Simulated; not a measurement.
## KBr: pressure against volume, fitted and tested on a withheld row

System: KBr, 1 K and 1 Br in the cell, space group Fm-3m. From the study “KBr: band edges against volume”.

Method: DFT LDA, scalar-relativistic, plane waves, PAW. Settings shared by all rows: cutoff 420 eV, 6×6×6 k-mesh, Gaussian occupations, smearing width 0.02 eV. A parabola through the 4 points from -1.0 to 1.5 GPa with the conduction minimum at Γ gives a gap of 4.32 eV and a slope of 149 meV/GPa at zero pressure. Semilocal functionals usually give gaps that are too small, and light masses that are too light along with them. Spin–orbit coupling is left out, which can shift and split bands of the heavier elements.

Each row is one run; the cell is scaled evenly and the fractional positions agree within 0.0002.

The table, with one value held back (times on 4 threads of Arm Neoverse V2, shared host):

```csv
volume (Å³/atom),pressure (GPa),time
27.484,4.938,0.29 s
29.1,2.777,0.3 s
30.394,?,0.32 s
31.364,0.666,0.32 s
33.304,-0.556,0.32 s
34.274,-1.021,0.34 s
```

Choose a law, fit it, and give the withheld pressure (volume = 30.394 Å³/atom).

**Law.** The bulk modulus is B = −dP/d ln V, and it changes with volume, so the pressure is fitted as a parabola in u = ln(V/31.364). In symbols, P = c0 + c1 u + c2 u², with pressure in GPa.

**Fit.** Least squares on 5 rows gives c0 = 0.64999, c1 = -24.1477 and c2 = 62.2057.

```csv
volume (Å³/atom),u,computed,fit,computed − fit
27.484,-0.13206,4.938,4.9237,0.0143
29.1,-0.074923,2.777,2.8084,-0.0314
31.364,0,0.666,0.6500,0.0160
33.304,0.060017,-0.556,-0.5752,0.0192
34.274,0.088726,-1.021,-1.0028,-0.0182
```

At V = 31.364, where u = 0, the slope gives B = −dP/d ln V = 24.1 GPa. The fit crosses zero pressure at u = 0.0291, V = 32.29 Å³/atom.

**Prediction.** At volume = 30.394 Å³/atom, u = -0.031416, so the law predicts 1.4700 GPa. The computed value is 1.464 GPa, 0.0060 below the prediction (0.4 % of it). The row lies between fitted rows, so this is an interpolation. The miss is smaller than the rms residual of the fit, 0.0207.

[Launcher and loader lines and one remark on files are left out of these logs.]

[Logs are printed without paths, hosts, clocks, repeated set-up lines and the standing remarks that a program may print on its own settings, such as how far it seeks lower states.]

[Hosts, paths, dates, database ids (printed as entryN), source tags and the programs' standing remarks are cut or masked in the printed files.]
